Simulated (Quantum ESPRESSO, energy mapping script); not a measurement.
## Spin model of Mn3Si from collinear orders

How strongly do the moments of Mn3Si couple under PBE, QE, PseudoDojo? The plan is to run several orders and fit a Heisenberg model.

Main program and level: Quantum ESPRESSO 7.5; PBE; plane waves, collinear spin, no spin–orbit coupling.

## (1) Set-up

Symmetry: Fm-3m, No. 225, cubic system. The conventional cell has a = 5.722 Å, b = 5.722 Å, c = 5.722 Å, α = 90.00°, β = 90.00°, γ = 90.00°. Mn has 8 Mn at 2.48 Å and 6 Si at 2.86 Å nearest. Nearest to Mn lie 4 Si at 2.48 Å and 4 Mn at 2.48 Å. Nearest to Si lie 14 Mn at 2.48 to 2.86 Å. Farther neighbours are not listed.

Structure file:

```cif
data_structure
_symmetry_space_group_name_H-M 'P 1'
_symmetry_Int_Tables_number 1
_cell_length_a 4.0461
_cell_length_b 4.0461
_cell_length_c 4.0461
_cell_angle_alpha 60.000
_cell_angle_beta 60.000
_cell_angle_gamma 60.000
_cell_volume 46.84
loop_
_atom_site_label
_atom_site_type_symbol
_atom_site_fract_x
_atom_site_fract_y
_atom_site_fract_z
_atom_site_occupancy
Mn1 Mn 0.50000 0.50000 0.50000 1
Mn2 Mn 0.25000 0.25000 0.25000 1
Mn3 Mn 0.75000 0.75000 0.75000 1
Si4 Si 0.00000 0.00000 0.00000 1
```

A plain semilocal functional is the cheapest rung. It tends to spread open shells too far. These runs use Quantum ESPRESSO.

## (2) Run 1 (parallel; cell A, 4 atoms)

Each cell gets its own parallel run on the same mesh, so that most of the mesh error cancels in the differences.

The potential files are PseudoDojo's for PBE; pw.x takes the functional from them.

pw.in reads:

```
&control
  calculation = 'scf'
  prefix = 'pw'
  outdir = './tmp/'
  pseudo_dir = './pseudo/'
  verbosity = 'low'
/
&system
  ibrav = 0
  nat = 4
  ntyp = 2
  ecutwfc = 84.0001
  ecutrho = 336
  nbnd = 45
  occupations = 'smearing'
  smearing = 'fd'
  degauss = 0.00734986
  nspin = 2
  starting_magnetization(1) = 0.2333
/
&electrons
  conv_thr = 1.0e-08
  electron_maxstep = 120
  mixing_beta = 0.3
  mixing_mode = 'plain'
/
ATOMIC_SPECIES
  Mn 54.9380 Mn.upf
  Si 28.0850 Si.upf
CELL_PARAMETERS angstrom
  0.00000000 2.86100000 2.86100000
  2.86100000 0.00000000 2.86100000
  2.86100000 2.86100000 0.00000000
ATOMIC_POSITIONS crystal
  Mn 0.50000000 0.50000000 0.50000000
  Mn 0.25000000 0.25000000 0.25000000
  Mn 0.75000000 0.75000000 0.75000000
  Si 0.00000000 0.00000000 0.00000000
K_POINTS automatic
  11 11 11 0 0 0
```

The run is started by

```
OMP_NUM_THREADS=1 mpirun -n 4 pw.x -nk 4 -in pw.in > pw.out
```

Log:

```text
Program PWSCF v.7.5 starts
[...]
Message from routine set_cutoff:
     ecutrho < 4*ecutwfc, are you sure?
[...]
unit-cell volume          =     316.0677 (a.u.)^3
     number of atoms/cell      =            4
[...]
number of electrons       =        49.00
     number of Kohn-Sham states=           45
     kinetic-energy cutoff     =      84.0001  Ry
     charge density cutoff     =     336.0000  Ry
     scf convergence threshold =      1.0E-08
[...]
Exchange-correlation= PBE
[...]
atomic species   magnetization
[...]
48 Sym. Ops., with inversion, found
[...]
number of k points=    56  Fermi-Dirac smearing, width (Ry)=  0.0073
[...]
iteration #  1     ecut=    84.00 Ry     beta= 0.30
[...]
total energy              =    -661.90257088 Ry
     estimated scf accuracy    <       0.25975006 Ry
     total magnetization       =     7.46 Bohr mag/cell
     absolute magnetization    =     7.68 Bohr mag/cell
     iteration #  2     ecut=    84.00 Ry     beta= 0.30
[...]
total energy              =    -661.82436412 Ry
     estimated scf accuracy    <       2.65395776 Ry
     total magnetization       =     5.30 Bohr mag/cell
     absolute magnetization    =     5.69 Bohr mag/cell
     iteration #  3     ecut=    84.00 Ry     beta= 0.30
[...]
total energy              =    -661.98158487 Ry
     estimated scf accuracy    <       0.08290569 Ry
     total magnetization       =     7.03 Bohr mag/cell
     absolute magnetization    =     7.29 Bohr mag/cell
[...]
total energy              =    -662.00056376 Ry
     estimated scf accuracy    <       0.04744827 Ry
     total magnetization       =     6.01 Bohr mag/cell
     absolute magnetization    =     6.39 Bohr mag/cell
[...]
total energy              =    -662.00692096 Ry
     estimated scf accuracy    <       0.01512500 Ry
     total magnetization       =     5.62 Bohr mag/cell
     absolute magnetization    =     6.02 Bohr mag/cell
[...]
total energy              =    -662.01383949 Ry
     estimated scf accuracy    <       0.00779770 Ry
     total magnetization       =     5.13 Bohr mag/cell
     absolute magnetization    =     5.54 Bohr mag/cell
     iteration #  7     ecut=    84.00 Ry     beta= 0.30
[...]
total energy              =    -662.00663644 Ry
     estimated scf accuracy    <       0.02490780 Ry
     total magnetization       =     4.13 Bohr mag/cell
     absolute magnetization    =     4.53 Bohr mag/cell
     iteration #  8     ecut=    84.00 Ry     beta= 0.30
```

Run time: 60 s. Hardware: 4 MPI ranks of Arm Neoverse V2, shared host; peak memory 0.64 GiB.

The run was stopped unfinished when the time set aside for it ran out, so what it printed is not taken as a result.

## (3) Order 2: parallel, cell B of 8 atoms

The parallel order again, as the reference for this cell.

pw.in reads:

```
&control
  calculation = 'scf'
  prefix = 'pw'
  outdir = './tmp/'
  pseudo_dir = './pseudo/'
  verbosity = 'low'
/
&system
  ibrav = 0
  nat = 8
  ntyp = 2
  ecutwfc = 84.0001
  ecutrho = 336
  nbnd = 85
  occupations = 'smearing'
  smearing = 'fd'
  degauss = 0.00734986
  nspin = 2
  starting_magnetization(1) = 0.2333
/
&electrons
  conv_thr = 2.0e-08
  electron_maxstep = 120
  mixing_beta = 0.3
  mixing_mode = 'plain'
/
ATOMIC_SPECIES
  Mn 54.9380 Mn.upf
  Si 28.0850 Si.upf
CELL_PARAMETERS angstrom
  0.00000000 -2.86100000 -2.86100000
  -2.86100000 0.00000000 -2.86100000
  2.86100000 2.86100000 -5.72200000
ATOMIC_POSITIONS crystal
  Mn 0.75000000 0.75000000 0.75000000
  Mn 0.25000000 0.25000000 0.25000000
  Mn 0.12500000 0.12500000 0.62500000
  Mn 0.62500000 0.62500000 0.12500000
  Mn 0.37500000 0.37500000 0.87500000
  Mn 0.87500000 0.87500000 0.37500000
  Si 0.50000000 0.50000000 0.50000000
  Si 0.00000000 0.00000000 0.00000000
K_POINTS automatic
  11 11 11 0 0 0
```

Log:

```text
Program PWSCF v.7.5 starts
[...]
Message from routine set_cutoff:
     ecutrho < 4*ecutwfc, are you sure?
[...]
unit-cell volume          =     632.1355 (a.u.)^3
     number of atoms/cell      =            8
[...]
number of electrons       =        98.00
     number of Kohn-Sham states=           85
     kinetic-energy cutoff     =      84.0001  Ry
     charge density cutoff     =     336.0000  Ry
     scf convergence threshold =      2.0E-08
[...]
Exchange-correlation= PBE
[...]
atomic species   magnetization
[...]
12 Sym. Ops., with inversion, found
[...]
number of k points=   146  Fermi-Dirac smearing, width (Ry)=  0.0073
[...]
iteration #  1     ecut=    84.00 Ry     beta= 0.30
```

Wall time 36 s (4 MPI ranks); peak memory 3.6 GiB.

The run was stopped unfinished when the time set aside for it ran out, so what it printed is not taken as a result.

## (4) From energies to couplings

Each energy difference is a sum of couplings weighted by the pairs that the order reverses. A few near shells are fitted to the differences by least squares. Energies are those extrapolated to zero occupation width, not the free energies F.

No pair of orders in one cell converged with its signs kept, so no coupling can be fitted.

## (5) Results

```json
{"couplings": "not obtained"}
```

The runs did not converge or finish, so there are no energies to compare.

[Logs and program files are shortened in this print: banners, set-up blocks, solver, clock and traceback lines can be left out without a mark of their own.]

[Logs are printed without paths, hosts, clocks, repeated set-up lines and the standing remarks that a program may print on its own settings, such as how far it seeks lower states.]

[Hosts, paths, dates, database ids (printed as entryN), source tags and the programs' standing remarks are cut or masked in the printed files.]

[Where a cell is said to come from a database of computed structures, the database is the Materials Project.]
